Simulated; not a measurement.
# SiO2 (R32): the gap under strain at three levels, part 2 of 4

Wanted: gap changes of SiO2 (R32) under several strains (per length; ions relaxed at each).

A semilocal functional, HSE06 and G0W0, plane waves, PAW. Known limits of the many-body steps: not at the basis limit; coarse k mesh.

So far. Step 4 (Unstrained: G0W0): The gap on the mesh goes from 5.58 eV to 8.82 eV, a correction of +3.23 eV. Between the two edge states, bare exchange in place of the xc potential would open the gap by 10.26 eV, and correlation takes back 7.03 eV. The start differs from the 5.55 eV found before because this mesh misses an edge. Step 5 (Unstrained: HSE06): The gap stands +1.92 eV against LDA.

### 6. Hydrostatic -0.5 %: relaxing the ions

This step: DFT, LDA, plane waves, PAW; PAW set soft_1.

The cell differs from the one that the last finished run ended in (a 5.284 → 5.258 Å, b 5.284 → 5.258 Å, c 5.284 → 5.258 Å).

Contents of input.yaml:

```yaml
crystal:
  lattice:
    - [3.9556942358, 2.2838211319, 2.6034598685]
    - [-3.9556942358, 2.2838211319, 2.6034598685]
    - [0.0, -4.5676422638, 2.6034598685]
  atoms:
    - { symbol: Si, position: [0.7150947526, 0.2849052474, 0.5] }
    - { symbol: Si, position: [0.5, 0.7150947526, 0.2849052474] }
    - { symbol: Si, position: [0.2849052474, 0.5, 0.7150947526] }
    - { symbol: O, position: [0.3097447539, 0.6902552461, 0.5] }
    - { symbol: O, position: [0.5, 0.3097447539, 0.6902552461] }
    - { symbol: O, position: [0.6902552461, 0.5, 0.3097447539] }
    - { symbol: O, position: [0.0, 0.3350585944, 0.6649414056] }
    - { symbol: O, position: [0.6649414056, 0.0, 0.3350585944] }
    - { symbol: O, position: [0.3350585944, 0.6649414056, 0.0] }
kpoints:
  mp_grid: { grid: [4, 4, 4] }
hamiltonian:
  xc: lda
  pseudopotentials: { kind: paw, paw: { folder: soft_1 }, xc_functional: pbe }
scf:
  occupations: { method: fermi_dirac, width: 0.02 }
relax:
  f_tol: 0.01
output:
  write_density: true
  write_potential: true
  elf: true
  volumetric_format: npy
```

On the command line:

```bash
dft run input.yaml --threads 3 --pin off --max-ram 92160MiB --backend cuda --events-out ev --progress --plain --runs-dir out --devices 1 --max-vram 13GiB
```

Numbers of over 12 decimals in the logs are rounded to 6 here.

The program printed:

```text
GPUs: using 1 of 1 available (devices: 1).
[...]
GPU FFT provider: cuFFT
GPU libraries: cuBLAS 13.8.2, cuFFT 12.4.0, cuSOLVER 12.3.4
Crystal: 9 atoms, lattice volume = 141.119 Å³
Basis set: ecut = 420 eV, 2763 PW (Γ)
Bands: 33, of which v1, the nominal top of the filled ones, is band 24 counted from 1 (23 counted from 0)
Symmetry: 6 space group operations
[...]
k-points: 13 of 64 (time reversal used)
[...]
- { symbol: Si, position: [0.5, 0.715541, 0.284459] }
    - { symbol: Si, position: [0.284459, 0.5, 0.715541] }
    - { symbol: O, position: [0.308585, 0.691415, 0.5] }
    - { symbol: O, position: [0.5, 0.308585, 0.691415] }
    - { symbol: O, position: [0.691415, 0.5, 0.308585] }
    - { symbol: O, position: [-5.551115123125783e-17, 0.332584, 0.667416] }
    - { symbol: O, position: [0.667416, 1.1102230246251565e-16, 0.332584] }
    - { symbol: O, position: [0.332584, 0.667416, -5.551115123125783e-17] }
[key lines of the parts left out:]
SCF converged after 2 iterations
Free energy (F): -5167.810505 eV
Fermi energy:    2.903997 eV
```

It took 9.6 s on 1 × NVIDIA H100 80GB HBM3 (shared by 6 runs) with 3 threads of AMD EPYC 7R13 (Zen 3), shared host; peak memory 0.94 GiB.

The steps of the relaxation:

| step | energy less that of the first step (eV) | largest force component (eV/Å) |
| --- | --- | --- |
| 1 | 0.0000 | 0.2113 |
| 2 | -0.0033 | 0.1431 |
| 3 | -0.0076 | 0.0249 |
| 4 | -0.0077 | 0.0195 |
| 5 | -0.0077 | 0.0143 |
| 6 | -0.0078 | 0.0004 |
| 7 | -0.0078 | 0.0003 |

Forces are held to the 6 operations that the run works with; a distortion that breaks them can't arise in this run.

The atoms that moved most (Å):

| atom | dx | dy | dz | length |
| --- | --- | --- | --- | --- |
| O7 | 0.010 | -0.017 | 0.000 | 0.020 |
| O8 | 0.010 | 0.017 | 0.000 | 0.020 |
| O9 | -0.020 | 0.000 | 0.000 | 0.020 |
| O5 | 0.005 | -0.008 | 0.000 | 0.009 |
| O6 | 0.005 | 0.008 | 0.000 | 0.009 |
| O4 | -0.009 | 0.000 | 0.000 | 0.009 |

### 7. Hydrostatic -0.5 %: LDA

Contents of input.yaml:

```yaml
crystal:
  lattice:
    - [3.9556942358, 2.2838211319, 2.6034598685]
    - [-3.9556942358, 2.2838211319, 2.6034598685]
    - [0.0, -4.5676422638, 2.6034598685]
  atoms:
    - { symbol: Si, position: [0.715540768, 0.284459232, 0.5] }
    - { symbol: Si, position: [0.5, 0.715540768, 0.284459232] }
    - { symbol: Si, position: [0.284459232, 0.5, 0.715540768] }
    - { symbol: O, position: [0.3085854321, 0.6914145679, 0.5] }
    - { symbol: O, position: [0.5, 0.3085854321, 0.6914145679] }
    - { symbol: O, position: [0.6914145679, 0.5, 0.3085854321] }
    - { symbol: O, position: [0.0, 0.3325842405, 0.6674157595] }
    - { symbol: O, position: [0.6674157595, 0.0, 0.3325842405] }
    - { symbol: O, position: [0.3325842405, 0.6674157595, 0.0] }
kpoints:
  mp_grid: { grid: [4, 4, 4] }
  band_path:
    path:
      - [0.0, 0.0, 0.0]
      - [0.5, 0.0, 0.0]
      - [0.5, -0.5, 0.5]
      - [0.38325066, -0.61674934, 0.38325066]
      - [0.5, -0.5, 0.0]
      - [0.19162533, 0.19162533, 0.19162533]
    npoints: 1
hamiltonian:
  xc: lda
  pseudopotentials: { kind: paw, paw: { folder: soft_1 }, xc_functional: pbe }
scf:
  occupations: { method: fermi_dirac, width: 0.02 }
  n_extra_bands: 7
output:
  eigenvalues: true
  forces: true
  stress: true
```

The program printed:

```text
[...]
GPUs: using 1 of 1 available (devices: 1).
[...]
GPU FFT provider: cuFFT
GPU libraries: cuBLAS 13.8.2, cuFFT 12.4.0, cuSOLVER 12.3.4
Crystal: 9 atoms, lattice volume = 141.119 Å³
Basis set: ecut = 420 eV, 2763 PW (Γ)
Bands: 31, of which v1, the nominal top of the filled ones, is band 24 counted from 1 (23 counted from 0)
Symmetry: 6 space group operations
[...]
k-point 0: bands = [... 20 lower, -0.7717, -0.2722, -0.2722, 0.1053, 5.6903, 9.1582, 9.3870, 9.5227, ... 3 higher]
  k-point 1: bands = [... 20 lower, -0.7663, -0.5840, -0.1208, 0.0080, 6.2492, 8.6941, 9.2158, 9.7059, ... 3 higher]
  k-point 2: bands = [... 20 lower, -0.8011, -0.7206, -0.1922, 0.0485, 7.3102, 7.7893, 8.9070, 9.6249, ... 3 higher]
  k-point 12: bands = [... 20 lower, -0.9332, -0.9304, -0.7095, -0.7095, 8.6637, 9.0629, 9.5351, 9.5351, ... 3 higher]
[key lines of the parts left out:]
SCF converged after 9 iterations
Free energy (F): -5167.810505 eV
Fermi energy:    2.903946 eV
P = ⅓ Tr σ = 0.3675 GPa (3.675 kbar)
```

Wall time 4.1 s (1 × NVIDIA H100 80GB HBM3 (shared by 6 runs) with 3 threads); peak memory 0.92 GiB.

This step gave:

* pressure: 0.3675 GPa
* gap: 5.585 eV
* valence top at: Γ
* conduction bottom at: Γ
* least direct gap: 5.585 eV

The gap is direct, at Γ.

### 8. Hydrostatic -0.5 %: G0W0

This step: G0W0 on LDA, plane waves, PAW; PAW set soft_1.

input.yaml, the sections that differ from step 7:

```yaml
kpoints:
  mp_grid: { grid: [2, 2, 2] }
scf:
  occupations: { method: fixed }
gw:
  n_empty_bands: 538
  ecut_chi: 140
  qp_bands: [v3, c3]
  qp_kpoints: band_edges
  screening: { model: contour_deformation }
# crystal, hamiltonian: as in step 7
# output: removed
```

The program printed:

```text
GPUs: using 1 of 1 available (devices: 1).
[...]
GPU FFT provider: cuFFT
GPU libraries: cuBLAS 13.8.2, cuFFT 12.4.0, cuSOLVER 12.3.4
Crystal: 9 atoms, lattice volume = 141.119 Å³
Basis set: ecut = 420 eV, 2763 PW (Γ)
Bands: 33, of which v1, the nominal top of the filled ones, is band 24 counted from 1 (23 counted from 0)
Symmetry: 6 space group operations
[...]
k-points: 4 of 8
[...]
1    23     -0.1872   -26.5482     4.0425   -20.6647  0.8042    -2.0582    -2.0281  root
[...]
3    24     -0.7050   -25.9697     4.0388   -20.0374  0.8030    -2.6319    -2.5984  root
     3    25      8.6653    -4.1036    -2.8130    -8.2442  0.8779    10.0036     9.9929  root
     3    26      9.0648    -5.7077    -3.1385   -10.4933  0.8646    10.7299    10.7120  root
     3    27      9.5374    -8.5337    -4.0358   -14.7363  0.8490    11.7386    11.7041  root
[key lines of the parts left out:]
SCF converged after 9 iterations
Free energy (F): -5167.781955 eV
Fermi energy:    0.110571 eV
```

The job ended after 9.1 s (1 × NVIDIA H100 80GB HBM3 (shared by 6 runs) with 3 threads; peak memory 1.3 GiB; 9.9 s of CPU time).

Numbers from this step:

| Item | Value |
| --- | --- |
| bands summed | 562 |
| RPA ε∞ on this mesh (eigenvalues) | 2.082, 2.082, 2.126 |
| plane waves in the screening matrix | 521 |
| G0W0 gap on the mesh | 8.805 eV |
| k of the valence top | 0, 0, 0 |
| k of the conduction bottom | 0, 0, 0 |
| starting gap on the mesh | 5.581 eV |
| least direct G0W0 gap on the computed points | 8.805 eV |

The gap on the mesh goes from 5.58 eV to 8.80 eV, a correction of +3.22 eV. Between the two edge states, bare exchange in place of the xc potential would open the gap by 10.26 eV, and correlation takes back 7.04 eV.

### 9. Hydrostatic -0.5 %: HSE06

This step: DFT, HSE06, plane waves, PAW; PAW set soft_1.

input.yaml, as its differences from that of step 8:

```diff
@@ -16,13 +16,19 @@
 kpoints:
-  mp_grid: { grid: [2, 2, 2] }
+  mp_grid: { grid: [4, 4, 4] }
+  band_path:
+    path:
+      - [0.0, 0.0, 0.0]
+      - [0.5, 0.0, 0.0]
+      - [0.5, -0.5, 0.5]
+      - [0.38325066, -0.61674934, 0.38325066]
+      - [0.5, -0.5, 0.0]
+      - [0.19162533, 0.19162533, 0.19162533]
+    npoints: 1
 hamiltonian:
-  xc: lda
-  pseudopotentials: { kind: paw, paw: { folder: soft_1 }, xc_functional: pbe }
+  xc: hse06
+  pseudopotentials: { kind: paw, paw: { folder: soft_1 } }
 scf:
   occupations: { method: fixed }
-gw:
-  n_empty_bands: 538
-  ecut_chi: 140
-  qp_bands: [v3, c3]
-  qp_kpoints: band_edges
-  screening: { model: contour_deformation }
+  n_extra_bands: 7
+output:
+  eigenvalues: true
```

The program printed:

```text
[...]
GPUs: using 1 of 1 available (devices: 1).
[...]
GPU FFT provider: cuFFT
GPU libraries: cuBLAS 13.8.2, cuFFT 12.4.0, cuSOLVER 12.3.4
Crystal: 9 atoms, lattice volume = 141.119 Å³
Basis set: ecut = 420 eV, 2763 PW (Γ)
Bands: 31, of which v1, the nominal top of the filled ones, is band 24 counted from 1 (23 counted from 0)
Symmetry: 6 space group operations
[...]
k-points: 13 of 64 (time reversal used)
[...]
Fermi energy:    -0.890974 eV
[...]
--- Band table (eV; the first three rows and the last of 13) ---
  k-point 0: bands = [... 20 lower, -1.8263, -1.2844, -1.2844, -0.8910, 6.6132, 10.1961, 10.6729, 10.8110, ... 3 higher]
  k-point 1: bands = [... 20 lower, -1.8157, -1.6051, -1.1315, -0.9955, 7.1852, 9.7207, 10.4595, 10.9557, ... 3 higher]
  k-point 2: bands = [... 20 lower, -1.8465, -1.7634, -1.2126, -0.9556, 8.3505, 8.6827, 10.1160, 10.8437, ... 3 higher]
  k-point 12: bands = [... 20 lower, -1.9802, -1.9396, -1.7473, -1.7473, 9.5515, 10.1160, 10.8073, 10.8073, ... 3 higher]
[key lines of the parts left out:]
Free energy (F): -5323.073229 eV
```

The job ended after 21 s (1 × NVIDIA H100 80GB HBM3 (shared by 6 runs) with 3 threads; peak memory 1.3 GiB).

Numbers from this step:

| Property | Result |
| --- | --- |
| gap | 7.504 eV |
| valence top at | Γ |
| conduction bottom at | Γ |
| least direct gap | 7.504 eV |

The gap stands +1.92 eV against LDA.

### 10. Hydrostatic -4.0 %: relaxing the ions

This step: DFT, LDA, plane waves, PAW; PAW set soft_1.

The cell differs from the one that the last finished run ended in (a 5.258 → 5.073 Å, b 5.258 → 5.073 Å, c 5.258 → 5.073 Å).

Contents of input.yaml:

```yaml
crystal:
  lattice:
    - [3.8165492125, 2.2034857152, 2.5118808781]
    - [-3.8165492125, 2.2034857152, 2.5118808781]
    - [0.0, -4.4069714304, 2.5118808781]
  atoms:
    - { symbol: Si, position: [0.7150947526, 0.2849052474, 0.5] }
    - { symbol: Si, position: [0.5, 0.7150947526, 0.2849052474] }
    - { symbol: Si, position: [0.2849052474, 0.5, 0.7150947526] }
    - { symbol: O, position: [0.3097447539, 0.6902552461, 0.5] }
    - { symbol: O, position: [0.5, 0.3097447539, 0.6902552461] }
    - { symbol: O, position: [0.6902552461, 0.5, 0.3097447539] }
    - { symbol: O, position: [0.0, 0.3350585944, 0.6649414056] }
    - { symbol: O, position: [0.6649414056, 0.0, 0.3350585944] }
    - { symbol: O, position: [0.3350585944, 0.6649414056, 0.0] }
kpoints:
  mp_grid: { grid: [4, 4, 4] }
hamiltonian:
  xc: lda
  pseudopotentials: { kind: paw, paw: { folder: soft_1 }, xc_functional: pbe }
scf:
  occupations: { method: fermi_dirac, width: 0.02 }
relax:
  f_tol: 0.01
```

The program printed:

```text
GPUs: using 1 of 1 available (devices: 1).
[...]
GPU FFT provider: cuFFT
GPU libraries: cuBLAS 13.8.2, cuFFT 12.4.0, cuSOLVER 12.3.4
Crystal: 9 atoms, lattice volume = 126.745 Å³
Basis set: ecut = 420 eV, 2481 PW (Γ)
Bands: 33, of which v1, the nominal top of the filled ones, is band 24 counted from 1 (23 counted from 0)
Symmetry: 6 space group operations
[...]
k-points: 13 of 64 (time reversal used)
[...]
- { symbol: Si, position: [0.500000, 0.719459, 0.280541] }
    - { symbol: Si, position: [0.280541, 0.500000, 0.719459] }
    - { symbol: O, position: [0.300456, 0.699544, 0.500000] }
    - { symbol: O, position: [0.500000, 0.300456, 0.699544] }
    - { symbol: O, position: [0.699544, 0.500000, 0.300456] }
    - { symbol: O, position: [-5.551115123125783e-17, 0.312564, 0.687436] }
    - { symbol: O, position: [0.687436, -5.551115123125783e-17, 0.312564] }
    - { symbol: O, position: [0.312564, 0.687436, -1.6653345369377348e-16] }
[key lines of the parts left out:]
SCF converged after 2 iterations
Free energy (F): -5167.406435 eV
Fermi energy:    3.939696 eV
```

It took 8.4 s on 1 × NVIDIA H100 80GB HBM3 (shared by 6 runs) with 3 threads; peak memory 0.92 GiB; 13 s of CPU time.

The steps of the relaxation:

| step | energy less that of the first step (eV) | largest force component (eV/Å) |
| --- | --- | --- |
| 1 | 0.0000 | 2.0268 |
| 2 | -0.2181 | 1.4069 |
| 3 | -0.6027 | 0.3455 |
| 4 | -0.6105 | 0.2798 |
| 5 | -0.6242 | 0.0806 |
| 6 | -0.6244 | 0.0004 |
| 7 | -0.6244 | 0.0004 |

The run keeps the 6 symmetry operations that it works with, so distortions that break them were not tested.

The atoms that moved most (Å):

| atom | dx | dy | dz | length |
| --- | --- | --- | --- | --- |
| O8 | 0.086 | 0.149 | 0.000 | 0.172 |
| O9 | -0.172 | 0.000 | 0.000 | 0.172 |
| O7 | 0.086 | -0.149 | 0.000 | 0.172 |
| O4 | -0.071 | 0.000 | 0.000 | 0.071 |
| O5 | 0.035 | -0.061 | 0.000 | 0.071 |
| O6 | 0.035 | 0.061 | 0.000 | 0.071 |
| Si1 | 0.033 | 0.000 | 0.000 | 0.033 |
| Si2 | -0.017 | 0.029 | 0.000 | 0.033 |

### 11. Hydrostatic -4.0 %: LDA

Contents of input.yaml:

```yaml
crystal:
  lattice:
    - [3.8165492125, 2.2034857152, 2.5118808781]
    - [-3.8165492125, 2.2034857152, 2.5118808781]
    - [0.0, -4.4069714304, 2.5118808781]
  atoms:
    - { symbol: Si, position: [0.7194585746, 0.2805414254, 0.5] }
    - { symbol: Si, position: [0.5, 0.7194585746, 0.2805414254] }
    - { symbol: Si, position: [0.2805414254, 0.5, 0.7194585746] }
    - { symbol: O, position: [0.3004558484, 0.6995441516, 0.5] }
    - { symbol: O, position: [0.5, 0.3004558484, 0.6995441516] }
    - { symbol: O, position: [0.6995441516, 0.5, 0.3004558484] }
    - { symbol: O, position: [0.0, 0.3125641929, 0.6874358071] }
    - { symbol: O, position: [0.6874358071, 0.0, 0.3125641929] }
    - { symbol: O, position: [0.3125641929, 0.6874358071, 0.0] }
kpoints:
  mp_grid: { grid: [4, 4, 4] }
  band_path:
    path:
      - [0.0, 0.0, 0.0]
      - [0.5, 0.0, 0.0]
      - [0.5, -0.5, 0.5]
      - [0.38325066, -0.61674934, 0.38325066]
      - [0.5, -0.5, 0.0]
      - [0.19162533, 0.19162533, 0.19162533]
    npoints: 1
hamiltonian:
  xc: lda
  pseudopotentials: { kind: paw, paw: { folder: soft_1 }, xc_functional: pbe }
scf:
  occupations: { method: fermi_dirac, width: 0.02 }
  n_extra_bands: 7
output:
  eigenvalues: true
  forces: true
  stress: true
```

The program printed:

```text
[...]
GPUs: using 1 of 1 available (devices: 1).
[...]
GPU FFT provider: cuFFT
GPU libraries: cuBLAS 13.8.2, cuFFT 12.4.0, cuSOLVER 12.3.4
Crystal: 9 atoms, lattice volume = 126.745 Å³
Basis set: ecut = 420 eV, 2481 PW (Γ)
Bands: 31, of which v1, the nominal top of the filled ones, is band 24 counted from 1 (23 counted from 0)
Symmetry: 6 space group operations
[...]
k-point 0: bands = [... 20 lower, -0.0731, 0.6133, 0.6133, 1.2551, 6.6241, 9.7773, 10.5608, 10.5608, ... 3 higher]
  k-point 1: bands = [... 20 lower, -0.0453, 0.2795, 0.7296, 1.0582, 7.2183, 9.4222, 10.6645, 10.7405, ... 3 higher]
  k-point 2: bands = [... 20 lower, -0.1059, 0.0244, 0.7610, 0.9224, 8.2099, 8.8800, 10.1459, 10.7266, ... 3 higher]
  k-point 12: bands = [... 20 lower, -0.1546, -0.1546, 0.0540, 0.0540, 9.6844, 9.8404, 10.5830, 10.5830, ... 3 higher]
[key lines of the parts left out:]
SCF converged after 9 iterations
Free energy (F): -5167.406435 eV
Fermi energy:    3.939617 eV
P = ⅓ Tr σ = 8.7772 GPa (87.772 kbar)
```

Wall time 3.9 s (1 × NVIDIA H100 80GB HBM3 (shared by 6 runs) with 3 threads); peak memory 0.91 GiB; 3.1 s of CPU time.

Numbers from this step:

- pressure: 8.777 GPa
- gap: 5.369 eV
- valence top at: Γ
- conduction bottom at: Γ
- least direct gap: 5.369 eV

The gap is direct, at Γ. The pressure of 9 GPa says that this functional would expand the cell; it is kept.

### 12. Hydrostatic -4.0 %: G0W0

This step: G0W0 on LDA, plane waves, PAW; PAW set soft_1.

input.yaml, the sections that differ from step 11:

```yaml
kpoints:
  mp_grid: { grid: [2, 2, 2] }
scf:
  occupations: { method: fixed }
gw:
  n_empty_bands: 538
  ecut_chi: 140
  qp_bands: [v3, c3]
  qp_kpoints: band_edges
  screening: { model: contour_deformation }
# crystal, hamiltonian: as in step 11
# output: removed
```

The program printed:

```text
GPUs: using 1 of 1 available (devices: 1).
[...]
GPU FFT provider: cuFFT
GPU libraries: cuBLAS 13.8.2, cuFFT 12.4.0, cuSOLVER 12.3.4
Crystal: 9 atoms, lattice volume = 126.745 Å³
Basis set: ecut = 420 eV, 2481 PW (Γ)
Bands: 33, of which v1, the nominal top of the filled ones, is band 24 counted from 1 (23 counted from 0)
Symmetry: 6 space group operations
[...]
k-points: 4 of 8
[...]
1    23      0.7675   -26.7538     4.0635   -20.8666  0.8063    -1.0845    -1.0563  root
[...]
3    24      0.0598   -26.0488     4.0819   -20.0899  0.8039    -1.8490    -1.8171  root
     3    25      9.6866    -5.1878    -3.1155    -9.7994  0.8686    11.1965    11.1827  root
     3    26      9.8429    -6.4959    -3.3490   -11.5722  0.8595    11.5897    11.5703  root
     3    27     10.5856    -8.2380    -4.1121   -14.4751  0.8507    12.7418    12.7105  root
[key lines of the parts left out:]
SCF converged after 9 iterations
Free energy (F): -5167.368227 eV
Fermi energy:    1.261727 eV
```

Run time: 6.2 s. Hardware: 1 × NVIDIA H100 80GB HBM3 (shared by 6 runs) with 3 threads; peak memory 1.3 GiB.

Numbers from this step:

```yaml
bands_summed: 562
rpa_eps_infinity_on_this_mesh_eigenvalues: 2.180, 2.180, 2.186
plane_waves_in_the_screening_matrix: 491
g0w0_gap_on_the_mesh: 8.538 eV
k_of_the_valence_top: 0, 0, 0
k_of_the_conduction_bottom: 0, 0, 0
starting_gap_on_the_mesh: 5.364 eV
least_direct_g0w0_gap_on_the_computed_points: 8.538 eV
```

The gap on the mesh goes from 5.36 eV to 8.54 eV, a correction of +3.17 eV. Between the two edge states, bare exchange in place of the xc potential would open the gap by 10.40 eV, and correlation takes back 7.22 eV.

[end of part 2 of 4]

[Paths, hosts, dates, memory and timing lines, banners, echoed tables and standing remarks are left out of the program output.]

[Logs are printed without paths, hosts, clocks, repeated set-up lines and the standing remarks that a program may print on its own settings, such as how far it seeks lower states.]

[Runs of the session that timed out or met a known fault of the program may be left out.]

[Cells called generated may have been cut or substituted from an entry of the Crystallography Open Database or the Materials Project.]

[Hosts, paths, dates, database ids (printed as entryN), source tags and the programs' standing remarks are cut or masked in the printed files.]
